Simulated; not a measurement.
**4,4'-biphenylene with thiolate ends, between Au (111) faces with pyramids**

Wanted: the relaxed junction, T(E), conductance and thermopower.

The experiment to be reproduced. For 4,4'-dibenzenedithiol between gold the thermopower was measured as +12.9 μV/K at room temperature (Reddy et al., Science (2007), as cited in arXiv:1509.02817).

Method: DFT PBE, plane waves, PAW; relaxation of a junction, electrodes held but for their tips, in the first sound run; inputs show where later runs differ.

## (1) Set-up

The cell holds 84 atoms: 62 Au, 2 S, 12 C and 8 H. Cell: a = 8.825 Å, b = 8.825 Å, c = 33.433 Å, α = 90.0°, β = 90.0°, γ = 60.0°. Electrodes: Au (111) 3x3 face with a four-atom pyramid; the apex atoms were set 12.153 Å apart; the free molecule is Sc1ccc(-c2ccc(S)cc2)cc1. Regions: lower lead, 31 atoms (31 Au); bridge, 22 atoms (2 S, 12 C and 8 H); upper lead, 31 atoms (31 Au). The structure is stacked along c, and the current runs across the ab planes.

## (2) Relaxing the junction

The bridge and the electrodes' tips relax, while 54 atoms stay at the lead's spacing, so that the ends still repeat as a lead.

File input.yaml:

```yaml
crystal:
  lattice:
    - [8.8246926292, 0.0, 0.0]
    - [4.4123463146, 7.6424079975, 0.0]
    - [0.0, 0.0, 33.4332363422]
  atoms:
    - { symbol: Au, position: [0.722222222, 0.722222222, 0.0] }
    - { symbol: Au, position: [0.722222222, 0.055555556, 0.0] }
    - { symbol: Au, position: [0.722222222, 0.388888889, 0.0] }
    - { symbol: Au, position: [0.055555556, 0.722222222, 0.0] }
    - { symbol: Au, position: [0.055555556, 0.055555556, 0.0] }
    - { symbol: Au, position: [0.055555556, 0.388888889, 0.0] }
    - { symbol: Au, position: [0.388888889, 0.722222222, 0.0] }
    - { symbol: Au, position: [0.388888889, 0.055555556, 0.0] }
    - { symbol: Au, position: [0.388888889, 0.388888889, 0.0] }
    - { symbol: Au, position: [0.833333333, 0.833333333, 0.071838009] }
    - { symbol: Au, position: [0.833333333, 0.166666667, 0.071838009] }
    - { symbol: Au, position: [0.833333333, 0.5, 0.071838009] }
    - { symbol: Au, position: [0.166666667, 0.833333333, 0.071838009] }
    - { symbol: Au, position: [0.166666667, 0.166666667, 0.071838009] }
    - { symbol: Au, position: [0.166666667, 0.5, 0.071838009] }
    - { symbol: Au, position: [0.5, 0.833333333, 0.071838009] }
    - { symbol: Au, position: [0.5, 0.166666667, 0.071838009] }
    - { symbol: Au, position: [0.5, 0.5, 0.071838009] }
    - { symbol: Au, position: [0.944444444, 0.944444444, 0.143676017] }
    - { symbol: Au, position: [0.944444444, 0.277777778, 0.143676017] }
    - { symbol: Au, position: [0.944444444, 0.611111111, 0.143676017] }
    - { symbol: Au, position: [0.277777778, 0.944444444, 0.143676017] }
    - { symbol: Au, position: [0.277777778, 0.277777778, 0.143676017] }
    - { symbol: Au, position: [0.277777778, 0.611111111, 0.143676017] }
    - { symbol: Au, position: [0.611111111, 0.944444444, 0.143676017] }
    - { symbol: Au, position: [0.611111111, 0.277777778, 0.143676017] }
    - { symbol: Au, position: [0.611111111, 0.611111111, 0.143676017] }
    - { symbol: Au, position: [0.388888889, 0.388888889, 0.215514026] }
    - { symbol: Au, position: [0.722222222, 0.388888889, 0.215514026] }
    - { symbol: Au, position: [0.388888889, 0.722222222, 0.215514026] }
    - { symbol: Au, position: [0.5, 0.5, 0.282323374] }
    - { symbol: S, position: [0.249913998, 0.545663393, 0.315964677] }
    - { symbol: C, position: [0.327146946, 0.545217037, 0.365117446] }
    - { symbol: C, position: [0.279191848, 0.474379178, 0.396659313] }
    - { symbol: C, position: [0.338359666, 0.474317622, 0.435496822] }
    - { symbol: C, position: [0.446263585, 0.545369834, 0.443652037] }
    - { symbol: C, position: [0.492698998, 0.616868185, 0.411613556] }
    - { symbol: C, position: [0.433570768, 0.617200271, 0.372748817] }
    - { symbol: C, position: [0.50836418, 0.545368914, 0.484509694] }
    - { symbol: C, position: [0.687320383, 0.474317915, 0.492664618] }
    - { symbol: C, position: [0.746427652, 0.474378595, 0.531502062] }
    - { symbol: C, position: [0.627635824, 0.545213873, 0.563044181] }
    - { symbol: C, position: [0.449228693, 0.617195332, 0.555413125] }
    - { symbol: C, position: [0.390431404, 0.616864414, 0.516548437] }
    - { symbol: S, position: [0.704424042, 0.54565957, 0.612196817] }
    - { symbol: H, position: [0.195822683, 0.418204982, 0.391383122] }
    - { symbol: H, position: [0.300316491, 0.416618381, 0.45945709] }
    - { symbol: H, position: [0.574349986, 0.675177007, 0.416816682] }
    - { symbol: H, position: [0.471003345, 0.675190249, 0.348790439] }
    - { symbol: H, position: [0.783062127, 0.41662051, 0.468704168] }
    - { symbol: H, position: [0.885970965, 0.418205699, 0.53677801] }
    - { symbol: H, position: [0.353806895, 0.675183217, 0.579371696] }
    - { symbol: H, position: [0.25047149, 0.675171923, 0.511345555] }
    - { symbol: Au, position: [0.5, 0.5, 0.645838618] }
    - { symbol: Au, position: [0.611111111, 0.611111111, 0.712647966] }
    - { symbol: Au, position: [0.277777778, 0.611111111, 0.712647966] }
    - { symbol: Au, position: [0.611111111, 0.277777778, 0.712647966] }
    - { symbol: Au, position: [0.388888889, 0.388888889, 0.784485974] }
    - { symbol: Au, position: [0.388888889, 0.722222222, 0.784485974] }
    - { symbol: Au, position: [0.388888889, 0.055555556, 0.784485974] }
    - { symbol: Au, position: [0.722222222, 0.388888889, 0.784485974] }
    - { symbol: Au, position: [0.722222222, 0.722222222, 0.784485974] }
    - { symbol: Au, position: [0.722222222, 0.055555556, 0.784485974] }
    - { symbol: Au, position: [0.055555556, 0.388888889, 0.784485974] }
    - { symbol: Au, position: [0.055555556, 0.722222222, 0.784485974] }
    - { symbol: Au, position: [0.055555556, 0.055555556, 0.784485974] }
    - { symbol: Au, position: [0.5, 0.5, 0.856323983] }
    - { symbol: Au, position: [0.5, 0.833333333, 0.856323983] }
    - { symbol: Au, position: [0.5, 0.166666667, 0.856323983] }
    - { symbol: Au, position: [0.833333333, 0.5, 0.856323983] }
    - { symbol: Au, position: [0.833333333, 0.833333333, 0.856323983] }
    - { symbol: Au, position: [0.833333333, 0.166666667, 0.856323983] }
    - { symbol: Au, position: [0.166666667, 0.5, 0.856323983] }
    - { symbol: Au, position: [0.166666667, 0.833333333, 0.856323983] }
    - { symbol: Au, position: [0.166666667, 0.166666667, 0.856323983] }
    - { symbol: Au, position: [0.611111111, 0.611111111, 0.928161991] }
    - { symbol: Au, position: [0.611111111, 0.944444444, 0.928161991] }
    - { symbol: Au, position: [0.611111111, 0.277777778, 0.928161991] }
    - { symbol: Au, position: [0.944444444, 0.611111111, 0.928161991] }
    - { symbol: Au, position: [0.944444444, 0.944444444, 0.928161991] }
    - { symbol: Au, position: [0.944444444, 0.277777778, 0.928161991] }
    - { symbol: Au, position: [0.277777778, 0.611111111, 0.928161991] }
    - { symbol: Au, position: [0.277777778, 0.944444444, 0.928161991] }
    - { symbol: Au, position: [0.277777778, 0.277777778, 0.928161991] }
kpoints:
  mp_grid: { grid: [2, 2, 1] }
scf:
  occupations: { method: fermi_dirac, width: 0.1 }
hamiltonian:
  xc: pbe
relax:
  constraints:
    - { sites: [0, 1, 2, 3, 4, 5, 6, 7, 8, 9, 10, 11, 12, 13, 14, 15, 16, 17, 18, 19, 20, 21, 22, 23, 24, 25, 26, 57, 58, 59, 60, 61, 62, 63, 64, 65, 66, 67, 68, 69, 70, 71, 72, 73, 74, 75, 76, 77, 78, 79, 80, 81, 82, 83] }
  f_tol: 0.05
  max_steps: 35
```

On the command line:

```sh
> dft run input.yaml --threads 16 --pin off --max-ram 32768MiB --backend cpu --events-out ev --progress --plain --runs-dir out
```

Numbers of over 12 decimals in the logs are rounded to 6 here.

Output:

```text
Engine: dft, aarch64-unknown-linux-gnu
Pseudopotentials: kind: paw
Pseudopotential: Au, paw, valence charge 19, recommended cutoff 420 eV (normal), Au.paw
Pseudopotential: S, paw, valence charge 6, recommended cutoff 420 eV (normal), S.paw
Pseudopotential: C, paw, valence charge 4, recommended cutoff 420 eV (normal), C.paw
Pseudopotential: H, paw, valence charge 1, recommended cutoff 420 eV (normal), H.paw
Functional definition: PBE
  parameter kappa = 0.804
  parameter beta = 0.066725
  exchange = pbe_x(kappa = kappa, mu = beta*pi^2/3)
  correlation = pbe_c(beta = beta)
Crystal: 84 atoms, lattice volume = 2254.801 Å³
Basis set: ecut = 420 eV, 44061 PW (Γ), exchange–correlation on 120×120×450 points (8 copies of the dense FFT grid, shifted against one another)
Bands: 748, of which v1, the nominal top of the filled ones, is band 623 counted from 1 (622 counted from 0)
Symmetry: 1 space group operations
Space group: P1 (ITA 1), of the structure as read, at distance tolerance 1.3e-4 Å
k-points: 4
Non-local potential: Au, projectors of the file, l = 0: 3, l = 1: 2, l = 2: 2, l = 3: 1
Non-local potential: S, projectors of the file, l = 0: 2, l = 1: 2, l = 2: 2
Non-local potential: C, projectors of the file, l = 0: 2, l = 1: 2, l = 2: 1
Non-local potential: H, projectors of the file, l = 0: 2, l = 1: 1
PAW form: soft (Blöchl's): semilocal exchange-correlation on the pseudo side does not see the compensation charge
PAW one-centre angular grid: Au, 590 points (default); XC on 64 Gauss nodes
PAW one-centre angular grid: S, 110 points (default); XC on 64 Gauss nodes
PAW one-centre angular grid: C, 110 points (default); XC on 64 Gauss nodes
PAW one-centre angular grid: H, 110 points (default); XC on 64 Gauss nodes
Initial density: superposition of atomic densities (neutral atoms: chi_scale 0, normalization atom), corrected by the library's trained network
Initial wavefunctions: pseudopotential atomic-orbital guess
Functional: x = pbe(κ = 0.804, μ = 0.219515), c = pbe(β = 0.066725)
SCF iter   1: F=—  HF=-820188.797934 eV  |F-HF|=—  |Δ(HF+E_count)|=         —  Δρ=4.35e-3  dr2=1.60e1  ethr=1.77e-3  ⟨swp⟩=6.0  Hψ=11301  notcnv=0  defer=150
preconditioner: auto → LDOS  [metal: Δε(μ)=0.007 eV  Ē_g=8.786 eV  σ=0.100 eV  W_gap=0.02  n_scr=578 (ndim 8)  ℏωp=21.4 eV  f_vac=0.391  D(μ)=35.68/eV (n_scr^D=192)  β→1.0]
SCF iter   2: F=—  HF=-820188.708101 eV  |F-HF|=—  |Δ(HF+E_count)|=   8.98e-2  Δρ=6.43e-3  dr2=1.33e1  ethr=1.29e-3  ⟨swp⟩=2.0  Hψ=3482  notcnv=0  defer=342
SCF iter   3: F=—  HF=-820188.283178 eV  |F-HF|=—  |Δ(HF+E_count)|=   4.25e-1  Δρ=1.39e-3  dr2=1.67e-1  ethr=1.06e-3  ⟨swp⟩=1.2  Hψ=3448  notcnv=0  defer=327
SCF iter   4: F=—  HF=-820188.272332 eV  |F-HF|=—  |Δ(HF+E_count)|=   1.08e-2  Δρ=8.46e-4  dr2=1.61e-1  ethr=1.34e-5  ⟨swp⟩=2.0  Hψ=4135  notcnv=0  defer=330
SCF iter   5: F=—  HF=-820188.264922 eV  |F-HF|=—  |Δ(HF+E_count)|=   7.41e-3  Δρ=4.74e-4  dr2=8.27e-2  ethr=1.29e-5  ⟨swp⟩=1.0  Hψ=2630  notcnv=0  defer=330
SCF iter   6: F=—  HF=-820188.260819 eV  |F-HF|=—  |Δ(HF+E_count)|=   4.10e-3  Δρ=1.56e-4  dr2=8.47e-3  ethr=6.64e-6  ⟨swp⟩=2.0  Hψ=2640  notcnv=0  defer=330
SCF iter   7: F=—  HF=-820188.261071 eV  |F-HF|=—  |Δ(HF+E_count)|=   2.52e-4  Δρ=6.50e-5  dr2=2.55e-4  ethr=6.80e-7  ⟨swp⟩=2.0  Hψ=4543  notcnv=0  defer=330
SCF iter   8: F=—  HF=-820188.261044 eV  |F-HF|=—  |Δ(HF+E_count)|=   2.65e-5  Δρ=3.04e-5  dr2=1.20e-4  ethr=2.05e-8  ⟨swp⟩=2.0  Hψ=4733  notcnv=0  defer=330
SCF iter   9: F=-820188.260995 eV  HF=-820188.261037 eV  |F-HF|=4.21e-5  |Δ(HF+E_count)|=   6.79e-6  Δρ=1.29e-5  dr2=4.34e-5  ethr=5.02e-9  ⟨swp⟩=2.0  Hψ=8607  notcnv=0
SCF 1 converged in 9 iterations: F = -820188.260995 eV  dr2 = 4.34e-5
  greatest PAW one-centre occupation: 1.000 electrons in one spin orbital (limit 2), on the Au atom at site 61 (counted from 0), in its partial waves of l = 0
relax step   1: F+E_penalty+E_count = -820188.26099518 eV  Δ(F+E_penalty+E_count) = +0.000e0 eV  max|allowed force component| = 1.323e0 eV/Å  Δτ_max = 0.0000 Å  (9 SCF iters, dr2 threshold 6.25e-5 eV, accepted)
[... from here on, the SCF cycles and remarks between the steps are left out ...]
relax step   2: F+E_penalty+E_count = -820189.07842896 eV  Δ(F+E_penalty+E_count) = -8.174e-1 eV  max|allowed force component| = 5.704e-1 eV/Å  Δτ_max = 0.1950 Å  (6 SCF iters, dr2 threshold 1.00e-4 eV, accepted)
relax step   3: F+E_penalty+E_count = -820189.37954591 eV  Δ(F+E_penalty+E_count) = -3.011e-1 eV  max|allowed force component| = 2.902e-1 eV/Å  Δτ_max = 0.1969 Å  (6 SCF iters, dr2 threshold 2.03e-5 eV, accepted)
relax step   4: F+E_penalty+E_count = -820189.44977791 eV  Δ(F+E_penalty+E_count) = -7.023e-2 eV  max|allowed force component| = 2.060e-1 eV/Å  Δτ_max = 0.1462 Å  (6 SCF iters, dr2 threshold 1.56e-5 eV, accepted)
relax step   5: F+E_penalty+E_count = -820189.48694603 eV  Δ(F+E_penalty+E_count) = -3.717e-2 eV  max|allowed force component| = 1.301e-1 eV/Å  Δτ_max = 0.1951 Å  (7 SCF iters, dr2 threshold 1.10e-5 eV, accepted)
relax step   6: F+E_penalty+E_count = -820189.49466341 eV  Δ(F+E_penalty+E_count) = -7.717e-3 eV  max|allowed force component| = 4.454e-2 eV/Å  Δτ_max = 0.0602 Å  (5 SCF iters, dr2 threshold 6.75e-6 eV, accepted)
[...]
E sigma→0 (E₀):  -820188.994421 eV
Entropy (-TS):   -1.037423 eV (-12.350 meV/atom)
Fermi energy:    7.737682 eV
--- Per-component energies (eV) ---
  E_band       = -27584.982254
  E_kinetic    = 38860.029292
  E_local      = -2248228.999521  (includes V_loc(G=0)·N_el)
  E_nonlocal   = 5012.528332
  E_hartree    = 1108643.432133
  E_xc         = -14936.770470
  E_vxc        = -17985.346885  (∫ρ·V_xc dr)
  E_paw        = -604221.514559  (= ΣΔE_a)
  E_vpaw       = -22530.126181  (= ΣTr[D̂ρ^β])
  E_aug_tail   = 0.075782  (compensation charges beyond the density's cutoff)
  E_ewald      = 894682.743302
  E_smearing   = -1.037423  (= −TS)
  E_closure    = -0.000000  (closes the sum)
  Σ components = -820189.513133   (vs F -820189.513133, Δ=0.00e0)
--- Forces (eV/Å), atoms counted from 1 ---
  atom   1  Au     0.02192182     0.00750159     0.01283787
  atom   2  Au     0.00555265    -0.01902420     0.01831474
  atom   3  Au     0.01746958    -0.01616627     0.04208944
  atom   4  Au    -0.01503080     0.01129233     0.03115710
  atom   5  Au     0.00363421     0.00617484     0.04054449
  atom   6  Au    -0.00575128    -0.00800481     0.03919752
  atom   7  Au    -0.01346763     0.01751036     0.04665106
  atom   8  Au    -0.00974238     0.00422716     0.01684040
  atom   9  Au    -0.01590501    -0.00161462     0.04776609
  atom  10  Au    -0.01878271     0.00381287    -0.10881830
  atom  11  Au    -0.05518794     0.04203273    -0.13067452
  atom  12  Au    -0.06244031     0.03321965    -0.13131419
  atom  13  Au     0.01724733    -0.05228333    -0.17735292
  atom  14  Au     0.03894491    -0.01762986     0.05958720
  atom  15  Au     0.04875310     0.01289073    -0.18617259
  atom  16  Au     0.00525664    -0.04479628    -0.19196221
  atom  17  Au     0.03522686     0.01634792    -0.19810117
  atom  18  Au     0.00449458     0.00005679    -0.25657528
  atom  19  Au    -0.05142885    -0.02570525     0.00455508
  atom  20  Au     0.04836026    -0.03142878     0.34529249
  atom  21  Au    -0.00228957     0.06153637     0.00445189
  atom  22  Au    -0.04217913     0.43304234     0.02859517
  atom  23  Au    -0.42154292    -0.20216260    -0.01231229
  atom  24  Au    -0.47615417     0.28900334    -0.02098149
[...]
atom  77  Au     0.00983861    -0.00460553    -0.01708604
  atom  78  Au     0.01059748    -0.01659045    -0.04695613
  atom  79  Au     0.00329712     0.00673826    -0.03503852
  atom  80  Au    -0.00422662    -0.00678299    -0.04193005
  atom  81  Au     0.01673694    -0.00820072    -0.03194864
  atom  82  Au    -0.01794126     0.01385269    -0.04250559
  atom  83  Au    -0.00504001     0.02040346    -0.01671100
  atom  84  Au    -0.02060471    -0.00594817    -0.01350186
  max |Σ_I F_I| component: 3.22e-5 eV/Å
--- Relaxed structure (16 steps of the walk, 16 accepted, 0 SCFs on fresh bases) ---
  F+E_penalty+E_count = -820189.51313256 eV   max|allowed force component| = 2.523e-2 eV/Å
  atoms:
    - { symbol: Au, position: [0.722222, 0.722222, 0.0] }
    - { symbol: Au, position: [0.722222, 0.055555556, 0.0] }
    - { symbol: Au, position: [0.722222, 0.388889, 0.0] }
    - { symbol: Au, position: [0.055556, 0.722222, 0.0] }
    - { symbol: Au, position: [0.055556, 0.055555556, 0.0] }
    - { symbol: Au, position: [0.055556, 0.388889, 0.0] }
    - { symbol: Au, position: [0.388889, 0.722222, 0.0] }
    - { symbol: Au, position: [0.388888889, 0.055555556, 0.0] }
    - { symbol: Au, position: [0.388888889, 0.388889, 0.0] }
    - { symbol: Au, position: [0.833333, 0.833333, 0.071838009] }
    - { symbol: Au, position: [0.833333, 0.166667, 0.071838009] }
    - { symbol: Au, position: [0.833333, 0.5, 0.071838009] }
    - { symbol: Au, position: [0.166666667, 0.833333, 0.071838009] }
    - { symbol: Au, position: [0.166666667, 0.166667, 0.071838009] }
    - { symbol: Au, position: [0.166666667, 0.5, 0.071838009] }
    - { symbol: Au, position: [0.500000, 0.833333, 0.071838009] }
    - { symbol: Au, position: [0.5, 0.166667, 0.071838009] }
    - { symbol: Au, position: [0.5, 0.5, 0.071838009] }
    - { symbol: Au, position: [0.944444, 0.944444, 0.143676] }
    - { symbol: Au, position: [0.944444, 0.277778, 0.143676] }
    - { symbol: Au, position: [0.944444, 0.611111, 0.143676] }
    - { symbol: Au, position: [0.277778, 0.944444, 0.143676] }
    - { symbol: Au, position: [0.277777778, 0.277778, 0.143676] }
    - { symbol: Au, position: [0.277777778, 0.611111, 0.143676] }
[...]
- { symbol: S, position: [0.234542, 0.595450, 0.315521] }
    - { symbol: C, position: [0.321506, 0.575365, 0.363459] }
    - { symbol: C, position: [0.247253, 0.527737, 0.394900] }
    - { symbol: C, position: [0.308773, 0.513156, 0.433632] }
    - { symbol: C, position: [0.448132, 0.542595, 0.442597] }
    - { symbol: C, position: [0.520560, 0.591511, 0.410948] }
    - { symbol: C, position: [0.457886, 0.609374, 0.372276] }
    - { symbol: C, position: [0.516428, 0.520692, 0.483314] }
    - { symbol: C, position: [0.694485, 0.463790, 0.490477] }
    - { symbol: C, position: [0.760658, 0.437711, 0.528981] }
    - { symbol: C, position: [0.650089, 0.469237, 0.562189] }
    - { symbol: C, position: [0.471438, 0.529001, 0.555330] }
    - { symbol: C, position: [0.406792, 0.553274, 0.516746] }
    - { symbol: S, position: [0.745371, 0.430248, 0.609515] }
    - { symbol: H, position: [0.143133, 0.499139, 0.388252] }
    - { symbol: H, position: [0.252849, 0.471330, 0.457310] }
    - { symbol: H, position: [0.624648, 0.620602, 0.417196] }
    - { symbol: H, position: [0.512624, 0.651375, 0.348347] }
    - { symbol: H, position: [0.783268, 0.434163, 0.465247] }
    - { symbol: H, position: [0.899448, 0.390299, 0.533936] }
    - { symbol: H, position: [0.383906, 0.556901, 0.580786] }
    - { symbol: H, position: [0.267493, 0.602404, 0.512215] }
[...]
- { symbol: Au, position: [0.611111111, 0.944444, 0.928162] }
    - { symbol: Au, position: [0.611111111, 0.277778, 0.928162] }
    - { symbol: Au, position: [0.944444, 0.611111, 0.928162] }
    - { symbol: Au, position: [0.944444, 0.944444, 0.928162] }
    - { symbol: Au, position: [0.944444, 0.277778, 0.928162] }
    - { symbol: Au, position: [0.277777778, 0.611111, 0.928162] }
    - { symbol: Au, position: [0.277778, 0.944444, 0.928162] }
    - { symbol: Au, position: [0.277777778, 0.277778, 0.928162] }
[key lines of the parts left out:]
SCF converged after 8 iterations
Free energy (F): -820189.513133 eV
```

Run time: 23 min. Hardware: 16 threads of Arm Neoverse N1, shared host; peak memory 22 GiB; 5.8 h of CPU time.

The steps of the relaxation:

```
step  energy less that of the first step (eV)  largest force component (eV/Å)
   1                                   0.0000                          1.3234
   2                                  -0.8174                          0.5704
   3                                  -1.1186                          0.2902
   4                                  -1.1888                          0.2060
   5                                  -1.2260                          0.1301
   6                                  -1.2337                          0.0445
   7                                  -1.2337                          0.0451
   8                                  -1.2403                          0.0693
   9                                  -1.2427                          0.0455
  10                                  -1.2427                          0.0456
  11                                  -1.2446                          0.0420
  12                                  -1.2468                          0.0641
  13                                  -1.2485                          0.1240
  14                                  -1.2497                          0.1166
  15                                  -1.2511                          0.0624
  16                                  -1.2521                          0.0252
```

The atoms that moved most (Å):

```
atom      dx      dy      dz  length
 H52  -0.256  -0.904   0.047   0.941
 S45  -0.148  -0.882  -0.090   0.899
 C43  -0.193  -0.674  -0.003   0.701
 H46  -0.108   0.619  -0.105   0.637
 C42  -0.137  -0.581  -0.029   0.597
 H53  -0.171  -0.556   0.029   0.583
 C44  -0.136  -0.486   0.007   0.505
Au31  -0.270   0.142  -0.379   0.486
```

Numbers from this step:

* energy at zero smearing: -820188.9944 eV

The largest force component on a free atom ends at 0.025 eV/Å, under the limit of 0.05. The apex atoms end 12.91 Å apart, and their nearest bridge atoms lie at 2.30 Å (Au–S) and 2.30 Å (Au–S).

(Continued in part 2 of 3.)

[Logs are printed without paths, hosts, clocks, repeated set-up lines and the standing remarks that a program may print on its own settings, such as how far it seeks lower states.]

[Hosts, paths, dates, database ids (printed as entryN), source tags and the programs' standing remarks are cut or masked in the printed files.]
